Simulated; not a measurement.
**The vacancy V_N (site 1) in Si3N4 (P6_3/m) at charge +2**

How does the lattice of Si3N4 (P6_3/m) respond to V_N (site 1) at charge +2, and which states lie at the filling edge? The model is a cell of 126 host atoms with 1 N taken out.

Method: plane-wave PAW DFT, PBEsol; relaxation and single points of a defect supercell at fixed charge in a uniform background.

## (1) The starting structure

The cell holds 125 atoms: 54 Si and 71 N. Cell: a = 13.206 Å, b = 13.206 Å, c = 8.731 Å, α = 90.0°, β = 90.0°, γ = 120.0°. It derives from Si3N4 (space group P6_3/m). Nearest the centre at fractional (0.576, 0.453, 0.583): Si100 at 1.74 Å, Si59 at 1.74 Å, Si56 at 1.74 Å, N62 at 2.78 Å, N122 at 2.82 Å, N81 at 2.82 Å, N115 at 2.82 Å, N74 at 2.82 Å. The cell carries charge +2.

The host's dielectric constants go in as inputs: (4.29, 4.29, 4.37) for the electrons alone, (8.29, 8.29, 8.25) with the ions, from a response run on this crystal (DFPT, PBEsol) at that run's own cell.

The cell's shortest repeat is 8.7 Å.

Spin is on, and the cell's moment is fixed at 1 μB.

## (2) Geometry, PBEsol

Each atom starts 0.05 Å or so off its site in a random direction: a symmetric start keeps its symmetry, and would miss off-centre moves and Jahn–Teller distortions. Forces are taken at one point at (¼, ¼, ¼). The cell holds 2 electrons fewer than the neutral one, with a uniform background that keeps it neutral on the whole. The electron count is odd, so at least one spin is unpaired; this run locks the moment at 1 μB.

A first try with fixed occupations did not converge (80 cycles in all, 2.8 min). This run has a Fermi–Dirac width of 0.01 eV.

The input, qp2_M1.relax_smeared/input.yaml:

```yaml
crystal:
  lattice:
    - [11.43668588, 6.60297367, 0.0]
    - [-11.43668588, 6.60297367, 0.0]
    - [0.0, 0.0, 8.73076733]
  atoms:
    - { symbol: Si, position: [0.01950046, 0.80655545, 0.25] }
    - { symbol: Si, position: [0.3528338, 0.47322211, 0.25] }
    - { symbol: Si, position: [0.68616713, 0.13988878, 0.25] }
    - { symbol: Si, position: [0.21294502, 0.01950046, 0.08333333] }
    - { symbol: Si, position: [0.54627835, 0.68616713, 0.08333333] }
    - { symbol: Si, position: [0.87961168, 0.3528338, 0.08333333] }
    - { symbol: Si, position: [0.13988878, 0.45372165, 0.08333333] }
    - { symbol: Si, position: [0.47322211, 0.12038832, 0.08333333] }
    - { symbol: Si, position: [0.80655545, 0.78705498, 0.08333333] }
    - { symbol: Si, position: [0.19344455, 0.21294502, 0.25] }
    - { symbol: Si, position: [0.52677789, 0.87961168, 0.25] }
    - { symbol: Si, position: [0.86011122, 0.54627835, 0.25] }
    - { symbol: Si, position: [0.12038832, 0.6471662, 0.25] }
    - { symbol: Si, position: [0.45372165, 0.31383287, 0.25] }
    - { symbol: Si, position: [0.78705498, 0.98049954, 0.25] }
    - { symbol: Si, position: [0.31383287, 0.86011122, 0.08333333] }
    - { symbol: Si, position: [0.6471662, 0.52677789, 0.08333333] }
    - { symbol: Si, position: [0.98049954, 0.19344455, 0.08333333] }
    - { symbol: "N", position: [0.0, 0.66666667, 0.25] }
    - { symbol: "N", position: [0.33333333, 0.33333333, 0.25] }
    - { symbol: "N", position: [0.66666667, 0.0, 0.25] }
    - { symbol: "N", position: [0.0, 0.33333333, 0.08333333] }
    - { symbol: "N", position: [0.33333333, 0.0, 0.08333333] }
    - { symbol: "N", position: [0.66666667, 0.66666667, 0.08333333] }
    - { symbol: "N", position: [0.21345843, 0.45653274, 0.25] }
    - { symbol: "N", position: [0.54679176, 0.12319941, 0.25] }
    - { symbol: "N", position: [0.8801251, 0.78986608, 0.25] }
    - { symbol: "N", position: [0.09025902, 0.8801251, 0.08333333] }
    - { symbol: "N", position: [0.42359235, 0.54679176, 0.08333333] }
    - { symbol: "N", position: [0.75692569, 0.21345843, 0.08333333] }
    - { symbol: "N", position: [0.12319941, 0.57640765, 0.08333333] }
    - { symbol: "N", position: [0.45653274, 0.24307431, 0.08333333] }
    - { symbol: "N", position: [0.78986608, 0.90974098, 0.08333333] }
    - { symbol: "N", position: [0.21013392, 0.09025902, 0.25] }
    - { symbol: "N", position: [0.54346726, 0.75692569, 0.25] }
    - { symbol: "N", position: [0.87680059, 0.42359235, 0.25] }
    - { symbol: "N", position: [0.1198749, 0.21013392, 0.08333333] }
    - { symbol: "N", position: [0.45320824, 0.87680059, 0.08333333] }
    - { symbol: "N", position: [0.78654157, 0.54346726, 0.08333333] }
    - { symbol: "N", position: [0.24307431, 0.78654157, 0.25] }
    - { symbol: "N", position: [0.57640765, 0.45320824, 0.25] }
    - { symbol: "N", position: [0.90974098, 0.1198749, 0.25] }
    - { symbol: Si, position: [0.01950046, 0.80655545, 0.58333333] }
    - { symbol: Si, position: [0.3528338, 0.47322211, 0.58333333] }
    - { symbol: Si, position: [0.68616713, 0.13988878, 0.58333333] }
    - { symbol: Si, position: [0.21294502, 0.01950046, 0.41666667] }
    - { symbol: Si, position: [0.54627835, 0.68616713, 0.41666667] }
    - { symbol: Si, position: [0.87961168, 0.3528338, 0.41666667] }
    - { symbol: Si, position: [0.13988878, 0.45372165, 0.41666667] }
    - { symbol: Si, position: [0.47322211, 0.12038832, 0.41666667] }
    - { symbol: Si, position: [0.80655545, 0.78705498, 0.41666667] }
    - { symbol: Si, position: [0.19344455, 0.21294502, 0.58333333] }
    - { symbol: Si, position: [0.52677789, 0.87961168, 0.58333333] }
    - { symbol: Si, position: [0.86011122, 0.54627835, 0.58333333] }
    - { symbol: Si, position: [0.12038832, 0.6471662, 0.58333333] }
    - { symbol: Si, position: [0.45372165, 0.31383287, 0.58333333] }
    - { symbol: Si, position: [0.78705498, 0.98049954, 0.58333333] }
    - { symbol: Si, position: [0.31383287, 0.86011122, 0.41666667] }
    - { symbol: Si, position: [0.6471662, 0.52677789, 0.41666667] }
    - { symbol: Si, position: [0.98049954, 0.19344455, 0.41666667] }
    - { symbol: "N", position: [0.0, 0.66666667, 0.58333333] }
    - { symbol: "N", position: [0.33333333, 0.33333333, 0.58333333] }
    - { symbol: "N", position: [0.66666667, 0.0, 0.58333333] }
    - { symbol: "N", position: [0.0, 0.33333333, 0.41666667] }
    - { symbol: "N", position: [0.33333333, 0.0, 0.41666667] }
    - { symbol: "N", position: [0.66666667, 0.66666667, 0.41666667] }
    - { symbol: "N", position: [0.21345843, 0.45653274, 0.58333333] }
    - { symbol: "N", position: [0.54679176, 0.12319941, 0.58333333] }
    - { symbol: "N", position: [0.8801251, 0.78986608, 0.58333333] }
    - { symbol: "N", position: [0.09025902, 0.8801251, 0.41666667] }
    - { symbol: "N", position: [0.42359235, 0.54679176, 0.41666667] }
    - { symbol: "N", position: [0.75692569, 0.21345843, 0.41666667] }
    - { symbol: "N", position: [0.12319941, 0.57640765, 0.41666667] }
    - { symbol: "N", position: [0.45653274, 0.24307431, 0.41666667] }
    - { symbol: "N", position: [0.78986608, 0.90974098, 0.41666667] }
    - { symbol: "N", position: [0.21013392, 0.09025902, 0.58333333] }
    - { symbol: "N", position: [0.54346726, 0.75692569, 0.58333333] }
    - { symbol: "N", position: [0.87680059, 0.42359235, 0.58333333] }
    - { symbol: "N", position: [0.1198749, 0.21013392, 0.41666667] }
    - { symbol: "N", position: [0.45320824, 0.87680059, 0.41666667] }
    - { symbol: "N", position: [0.78654157, 0.54346726, 0.41666667] }
    - { symbol: "N", position: [0.24307431, 0.78654157, 0.58333333] }
    - { symbol: "N", position: [0.90974098, 0.1198749, 0.58333333] }
    - { symbol: Si, position: [0.01950046, 0.80655545, 0.91666667] }
    - { symbol: Si, position: [0.3528338, 0.47322211, 0.91666667] }
    - { symbol: Si, position: [0.68616713, 0.13988878, 0.91666667] }
    - { symbol: Si, position: [0.21294502, 0.01950046, 0.75] }
    - { symbol: Si, position: [0.54627835, 0.68616713, 0.75] }
    - { symbol: Si, position: [0.87961168, 0.3528338, 0.75] }
    - { symbol: Si, position: [0.13988878, 0.45372165, 0.75] }
    - { symbol: Si, position: [0.47322211, 0.12038832, 0.75] }
    - { symbol: Si, position: [0.80655545, 0.78705498, 0.75] }
    - { symbol: Si, position: [0.19344455, 0.21294502, 0.91666667] }
    - { symbol: Si, position: [0.52677789, 0.87961168, 0.91666667] }
    - { symbol: Si, position: [0.86011122, 0.54627835, 0.91666667] }
    - { symbol: Si, position: [0.12038832, 0.6471662, 0.91666667] }
    - { symbol: Si, position: [0.45372165, 0.31383287, 0.91666667] }
    - { symbol: Si, position: [0.78705498, 0.98049954, 0.91666667] }
    - { symbol: Si, position: [0.31383287, 0.86011122, 0.75] }
    - { symbol: Si, position: [0.6471662, 0.52677789, 0.75] }
    - { symbol: Si, position: [0.98049954, 0.19344455, 0.75] }
    - { symbol: "N", position: [0.0, 0.66666667, 0.91666667] }
    - { symbol: "N", position: [0.33333333, 0.33333333, 0.91666667] }
    - { symbol: "N", position: [0.66666667, 0.0, 0.91666667] }
    - { symbol: "N", position: [0.0, 0.33333333, 0.75] }
    - { symbol: "N", position: [0.33333333, 0.0, 0.75] }
    - { symbol: "N", position: [0.66666667, 0.66666667, 0.75] }
    - { symbol: "N", position: [0.21345843, 0.45653274, 0.91666667] }
    - { symbol: "N", position: [0.54679176, 0.12319941, 0.91666667] }
    - { symbol: "N", position: [0.8801251, 0.78986608, 0.91666667] }
    - { symbol: "N", position: [0.09025902, 0.8801251, 0.75] }
    - { symbol: "N", position: [0.42359235, 0.54679176, 0.75] }
    - { symbol: "N", position: [0.75692569, 0.21345843, 0.75] }
    - { symbol: "N", position: [0.12319941, 0.57640765, 0.75] }
    - { symbol: "N", position: [0.45653274, 0.24307431, 0.75] }
    - { symbol: "N", position: [0.78986608, 0.90974098, 0.75] }
    - { symbol: "N", position: [0.21013392, 0.09025902, 0.91666667] }
    - { symbol: "N", position: [0.54346726, 0.75692569, 0.91666667] }
    - { symbol: "N", position: [0.87680059, 0.42359235, 0.91666667] }
    - { symbol: "N", position: [0.1198749, 0.21013392, 0.75] }
    - { symbol: "N", position: [0.45320824, 0.87680059, 0.75] }
    - { symbol: "N", position: [0.78654157, 0.54346726, 0.75] }
    - { symbol: "N", position: [0.24307431, 0.78654157, 0.91666667] }
    - { symbol: "N", position: [0.57640765, 0.45320824, 0.91666667] }
    - { symbol: "N", position: [0.90974098, 0.1198749, 0.91666667] }
  host:
    repeats: [1, 1, 3]
    atoms:
      - { symbol: Si, position: [0.01950046, 0.80655545, 0.75] }
      - { symbol: Si, position: [0.3528338, 0.47322211, 0.75] }
      # ... 40 more atoms of the perfect host
total_charge: 2
basis:
  ecutwfc: 420
  xc_grid: 2
hamiltonian:
  xc: pbesol
  pseudopotentials: { kind: paw, paw: { folder: soft_1 }, xc_functional: pbe }
kpoints:
  mp_grid: { grid: [1, 1, 1], shift: [0.25, 0.25, 0.25] }
magnetization:
  spin_polarized: true
  initial_magnetization: 1
  spin_locking: { lock_magnetization: hard }
scf:
  occupations: { method: fermi_dirac, width: 0.01 }
  max_iter: 80
output:
  forces: true
  charged_corrections:
    epsilon: [4.29, 4.29, 4.37]
    static_epsilon: [8.29, 8.29, 8.25]
    defect_position: [0.576408, 0.453208, 0.583333]
relax:
  f_tol: 0.02
  max_steps: 80
  random_displacement: { amplitude: 0.05, seed: 1797 }
checkpoint:
  write: "../qp2_M1.relax_smeared.run"
  compress: false
  write_wavefunctions: true
  write_every: 100000
```

Started as:

```bash
dft run input.yaml --threads 8 --pin off --max-ram 22609MiB --backend cpu --events-out ev --progress --plain --runs-dir out
```

Numbers of over 12 decimals in the logs are rounded to 6 here.

The program printed:

```text
[... repeated set-up lines and file paths are left out, and long positions are rounded to six places ...]
Engine: dft, aarch64-unknown-linux-gnu
Pseudopotentials: kind: paw
Pseudopotential: Si, paw, valence charge 4, recommended cutoff 420 eV (normal), soft_1/Si.paw
Pseudopotential: N, paw, valence charge 5, recommended cutoff 420 eV (normal), soft_1/N.paw
Functional definition: PBEsol
  exchange = pbesol_x
  correlation = pbesol_c
Crystal: 125 atoms, lattice volume = 1318.628 Å³
Basis set: ecut = 420 eV, 25805 PW (Γ), exchange–correlation on 180×180×120 points (8 copies of the dense FFT grid, shifted against one another)
Bands: 410, of which v1, the nominal top of the filled ones, is band 285 counted from 1 (284 counted from 0)
Symmetry: 1 space group operations
k-points: 1
Non-local potential: Si, projectors of the file, l = 0: 2, l = 1: 2, l = 2: 1
Non-local potential: N, projectors of the file, l = 0: 2, l = 1: 2, l = 2: 1
PAW form: soft (Blöchl's): semilocal exchange-correlation on the pseudo side does not see the compensation charge
PAW frozen core: Si, regenerated for the run's functional, and the local potential with it (the file was generated under x = pbe(κ = 0.804, μ = 0.219515), c = pbe(β = 0.066725))
PAW frozen core: N, regenerated for the run's functional, and the local potential with it (the file was generated under x = pbe(κ = 0.804, μ = 0.219515), c = pbe(β = 0.066725))
PAW one-centre angular grid: Si, 110 points (default); XC on 64 Gauss nodes
PAW one-centre angular grid: N, 110 points (default); XC on 64 Gauss nodes
Initial density: superposition of atomic densities (chi_scale 0.1, normalization cell, long waves kept (reshape's long-wave potential 0.16 eV rms))
Starting moments: Σ|m| = 1 μB on 125 of 125 sites
Initial wavefunctions: pseudopotential atomic-orbital guess
Functional: x = pbesol(κ = 0.804, μ = 0.123457), c = pbesol(β = 0.046)
SCF iter   1: F=—  HF=-60692.680978 eV  |F-HF|=—  |Δ(HF+E_count)|=         —  Δρ=7.57e-2 (↑7.54e-2 ↓7.57e-2)  dr2=3.23e2  dr2_m=6.30e-2  M=1.000 μB ∫|m|=1.022 μB  β_m=0.30  ethr=3.10e-3  ⟨swp⟩=6.0  Hψ=3718  notcnv=0  defer=120
preconditioner: auto → Resta (q_TF=auto, 2.372 Å⁻¹)  ε∞=3.6  [insulator: Δε(μ)=0.413 eV  Ē_g=15.211 eV  σ=0.010 eV  W_gap=1.00  n_scr=282 (ndim 8)  ℏωp=24.4 eV  f_vac=0.010  D(μ)=0.00/eV (n_scr^D=0)  ε∞_Penn≈3.6]
spin=Collinear: Resta preconditioning applied to the charge; magnetization (m = ρ↑ − ρ↓) channel mixes plain (no charge-response kernel on spin).
SCF iter   2: F=—  HF=-60615.574664 eV  |F-HF|=—  |Δ(HF+E_count)|=    7.71e1  Δρ=3.79e-2 (↑3.79e-2 ↓3.75e-2)  dr2=7.70e1  dr2_m=3.64e-2  M=1.000 μB ∫|m|=1.016 μB  β_m=0.43  ethr=3.10e-3  ⟨swp⟩=3.0  Hψ=1533  notcnv=0  defer=238
SCF iter   3: F=—  HF=-60594.038993 eV  |F-HF|=—  |Δ(HF+E_count)|=    2.15e1  Δρ=1.48e-2 (↑1.44e-2 ↓1.48e-2)  dr2=6.53e0  dr2_m=2.22e-2  M=1.000 μB ∫|m|=1.069 μB  β_m=0.63  ethr=3.10e-3  ⟨swp⟩=4.0  Hψ=1178  notcnv=0  defer=238
SCF iter   4: F=—  HF=-60593.553826 eV  |F-HF|=—  |Δ(HF+E_count)|=   4.85e-1  Δρ=1.14e-2 (↑5.08e-3 ↓1.14e-2)  dr2=5.13e0  dr2_m=2.00e-1  M=1.000 μB ∫|m|=1.151 μB  β_m=0.53  ethr=1.15e-3  ⟨swp⟩=2.0  Hψ=1386  notcnv=0  defer=238
SCF iter   5: F=—  HF=-60593.005344 eV  |F-HF|=—  |Δ(HF+E_count)|=   5.48e-1  Δρ=3.39e-3 (↑1.82e-3 ↓3.39e-3)  dr2=4.52e-1  dr2_m=1.58e-2  M=1.000 μB ∫|m|=1.091 μB  β_m=0.48  ethr=9.02e-4  ⟨swp⟩=3.0  Hψ=1039  notcnv=0  defer=238
SCF iter   6: F=—  HF=-60592.966111 eV  |F-HF|=—  |Δ(HF+E_count)|=   3.92e-2  Δρ=1.35e-3 (↑8.41e-4 ↓1.35e-3)  dr2=7.19e-2  dr2_m=3.82e-3  M=1.000 μB ∫|m|=1.081 μB  β_m=0.59  ethr=7.95e-5  ⟨swp⟩=2.0  Hψ=1173  notcnv=0  defer=238
SCF iter   7: F=—  HF=-60592.982655 eV  |F-HF|=—  |Δ(HF+E_count)|=   1.65e-2  Δρ=1.00e-3 (↑4.89e-4 ↓1.00e-3)  dr2=3.76e-2  dr2_m=2.35e-3  M=1.000 μB ∫|m|=1.083 μB  β_m=0.67  ethr=1.26e-5  ⟨swp⟩=4.0  Hψ=1067  notcnv=0  defer=238
[...]
Magnetization: 1.0000 μB (285.0000 up, 284.0000 down)
Absolute magnetization: 1.0820 μB (∫|ρ↑−ρ↓|, with the PAW one-centre terms)
Spin contamination: 0.0004 ħ² per cell (⟨S²⟩ above its minimum at these occupations)
Per-site moments (μB) at R_I (Å): [(-7.787227019746057e-5, 0.716958), (-5.350847720749784e-5, 0.715407), (-0.000122715, 0.715980), [... 122 left out ...]
Free energy (F): -60598.187777 eV
Harris-Foulkes:  -60598.187777 eV  (|F-HF|=1.54e-9)
Internal energy: -60598.184202 eV  (E = F + TS)
E sigma→0 (E₀):  -60598.185989 eV
Entropy (-TS):   -0.003575 eV (-0.029 meV/atom)
Fermi energy:    7.800346 (↑ 9.066975, ↓ 7.796160) eV
--- Per-component energies (eV) ---
  E_band       = 432.597809
  E_kinetic    = 11770.554800
  E_local      = -18265.820569  (includes V_loc(G=0)·N_el)
  E_nonlocal   = 3630.862232
  E_hartree    = 6446.017106
  E_xc         = -7288.139280
  E_vxc        = -8021.766613  (∫ρ·V_xc dr)
  E_paw        = -35667.589252  (= ΣΔE_a)
  E_vpaw       = -1573.329487  (= ΣTr[D̂ρ^β])
  E_aug_tail   = 0.063484  (compensation charges beyond the density's cutoff)
  E_ewald      = -21227.832016
  E_core_change = 3.699294  (= ΣΔE_core)
  E_smearing   = -0.003575  (= −TS)
  E_closure    = 0.000000  (closes the sum)
  E_deformation_potential = 32.389886  (in the stress; not in F)
  Σ components = -60598.187777   (vs F -60598.187777, Δ=0.00e0)
--- Forces (eV/Å), atoms counted from 1 ---
  atom   1  Si    -0.00118296     0.00066933    -0.00015590
  atom   2  Si     0.00088139    -0.00022885    -0.00071779
  [... 53 atoms left out ...]
  atom  56  Si     0.00011072    -0.01176151     0.00088171
  [... 2 atoms left out ...]
  atom  59  Si    -0.00041885    -0.00125843     0.00221471
  [... 2 atoms left out ...]
  atom  62  N      0.00415202    -0.00219915     0.00043217
  [... 3 atoms left out ...]
  atom  66  N      0.00229971     0.00424325    -0.00232746
  [... 7 atoms left out ...]
  atom  74  N      0.00266989    -0.00009587     0.00430921
  [... 6 atoms left out ...]
  atom  81  N      0.00010745     0.00320635    -0.00083489
  [... 18 atoms left out ...]
  atom 100  Si    -0.00185299    -0.00151040    -0.00259790
  [... 6 atoms left out ...]
  atom 107  N      0.00212120     0.00178290     0.00227254
  [... 7 atoms left out ...]
  atom 115  N      0.00092754     0.00018701    -0.00402637
  [... 6 atoms left out ...]
  atom 122  N      0.00115973     0.00283469     0.00220030
  [... 3 atoms left out ...]
  max |Σ_I F_I| component: 8.49e-6 eV/Å
--- Charged-cell corrections in eV (Makov–Payne, q = +2.000 e, ε = [8.290, 8.290, 8.250]) ---
  F (periodic)     = -60598.187777  (uncorrected; the corrections below are reported, never added to it)
  E_corr1          = +0.873158  (monopole, q²α_M/2ε̄L, of the cell on which ε is isotropic)
  F Makov-Payne    = -60597.314619  (F + E_corr1; no measured alignment; for a localised charge, not one spread in a band: unchecked)
  no potential alignment in this run, which stands beside a crystal: run the host's input off dft write-host-input, and read the two finished runs by dft place-levels (neither reads a slab, a wire or a sheet, whose cell leaves a vacuum)
--- Band table (eV) ---
  k-point 0 ↑: bands = ["-9.8787", "-9.7112", "-9.6976", "-9.2521", [... 402 left out ...] "17.0496", "17.0771", "17.1023", "17.1147"]
  k-point 0 ↓: bands = ["-9.8665", "-9.7016", "-9.6824", "-9.2398", [... 402 left out ...] "17.0548", "17.0829", "17.1076", "17.1205"]
--- Relaxed structure (7 steps of the walk, 6 accepted, 0 SCFs on fresh bases) ---
  F+E_penalty+E_count = -60598.18777692 eV   max|allowed force component| = 1.176e-2 eV/Å
  atoms:
    - { symbol: Si, position: [0.018693, 0.806448, 0.250147] }
    - { symbol: Si, position: [0.352872, 0.473029, 0.249825] }
    [... 53 atoms left out ...]
    - { symbol: Si, position: [0.449025, 0.308761, 0.583133] }
    [... 2 atoms left out ...]
    - { symbol: Si, position: [0.646300, 0.526850, 0.417810] }
    [... 2 atoms left out ...]
    - { symbol: N, position: [0.335617, 0.336039, 0.583192] }
[...]
- { symbol: N, position: [0.665300, 0.665665, 0.418958] }
[...]
- { symbol: N, position: [0.461150, 0.246107, 0.417487] }
[...]
- { symbol: N, position: [0.783299, 0.539585, 0.418698] }
    [... 18 atoms left out ...]
    - { symbol: Si, position: [0.646324, 0.526925, 0.748388] }
    [... 6 atoms left out ...]
    - { symbol: N, position: [0.665325, 0.665725, 0.747320] }
    [... 7 atoms left out ...]
    - { symbol: N, position: [0.461158, 0.246118, 0.748815] }
    [... 6 atoms left out ...]
    - { symbol: N, position: [0.783343, 0.539669, 0.747428] }
    [... 3 atoms left out ...]
[key lines of the parts left out:]
SCF converged after 10 iterations
```

The job ended after 5.3 min (8 threads of Arm Neoverse V2, shared host; peak memory 5.5 GiB).

Relaxation path:

| step | energy less that of the first step (eV) | largest force component (eV/Å) |
| --- | --- | --- |
| 1 | 0.0000 | 3.0775 |
| 2 | -3.2849 | 1.9264 |
| 3 | -5.1788 | 0.1997 |
| 4 | -5.1905 | 0.0619 |
| 5 | -5.1920 | 0.0647 |
| 6 | -5.1918 | 0.0863 |
| 7 | -5.1929 | 0.0118 |

Relaxation step 6 was tried and not accepted.

The atoms that moved most (Å, from the sites as typed, ahead of the random displacement):

| atom | dx | dy | dz | length |
| --- | --- | --- | --- | --- |
| Si56 | 0.004 | -0.063 | -0.001 | 0.064 |
| N115 | 0.018 | 0.052 | -0.009 | 0.056 |
| N74 | 0.018 | 0.052 | 0.008 | 0.055 |
| N122 | 0.007 | -0.045 | -0.022 | 0.051 |
| N81 | 0.007 | -0.046 | 0.019 | 0.050 |
| N62 | -0.005 | 0.034 | 0.000 | 0.034 |
| N76 | 0.008 | 0.032 | -0.001 | 0.033 |
| Si44 | -0.028 | 0.013 | 0.001 | 0.031 |

The largest force component ends at 0.0118 eV/Å, within the tolerance of 0.02 eV/Å. The energy fell by 5.19 eV, counted from the randomly displaced start.

Neighbours of the ideal centre at the end:

| atom | distance (Å) |
| --- | --- |
| Si100 | 1.726 |
| Si59 | 1.729 |
| Si56 | 1.805 |
| N62 | 2.754 |
| N122 | 2.776 |
| N81 | 2.778 |
| N115 | 2.779 |
| N74 | 2.780 |
| N107 | 2.830 |
| N66 | 2.831 |

[end of part 1 of 3]

[Logs are printed without paths, hosts, clocks, repeated set-up lines and the standing remarks that a program may print on its own settings, such as how far it seeks lower states.]

[Hosts, paths, dates, database ids (printed as entryN), source tags and the programs' standing remarks are cut or masked in the printed files.]

[A defect's name tells the site on which it was built; relaxed atoms can leave that site.]

[For some hosts the program warned that the k-mesh of the response run may be too coarse for force constants and the static dielectric constant; such warnings are not shown here.]
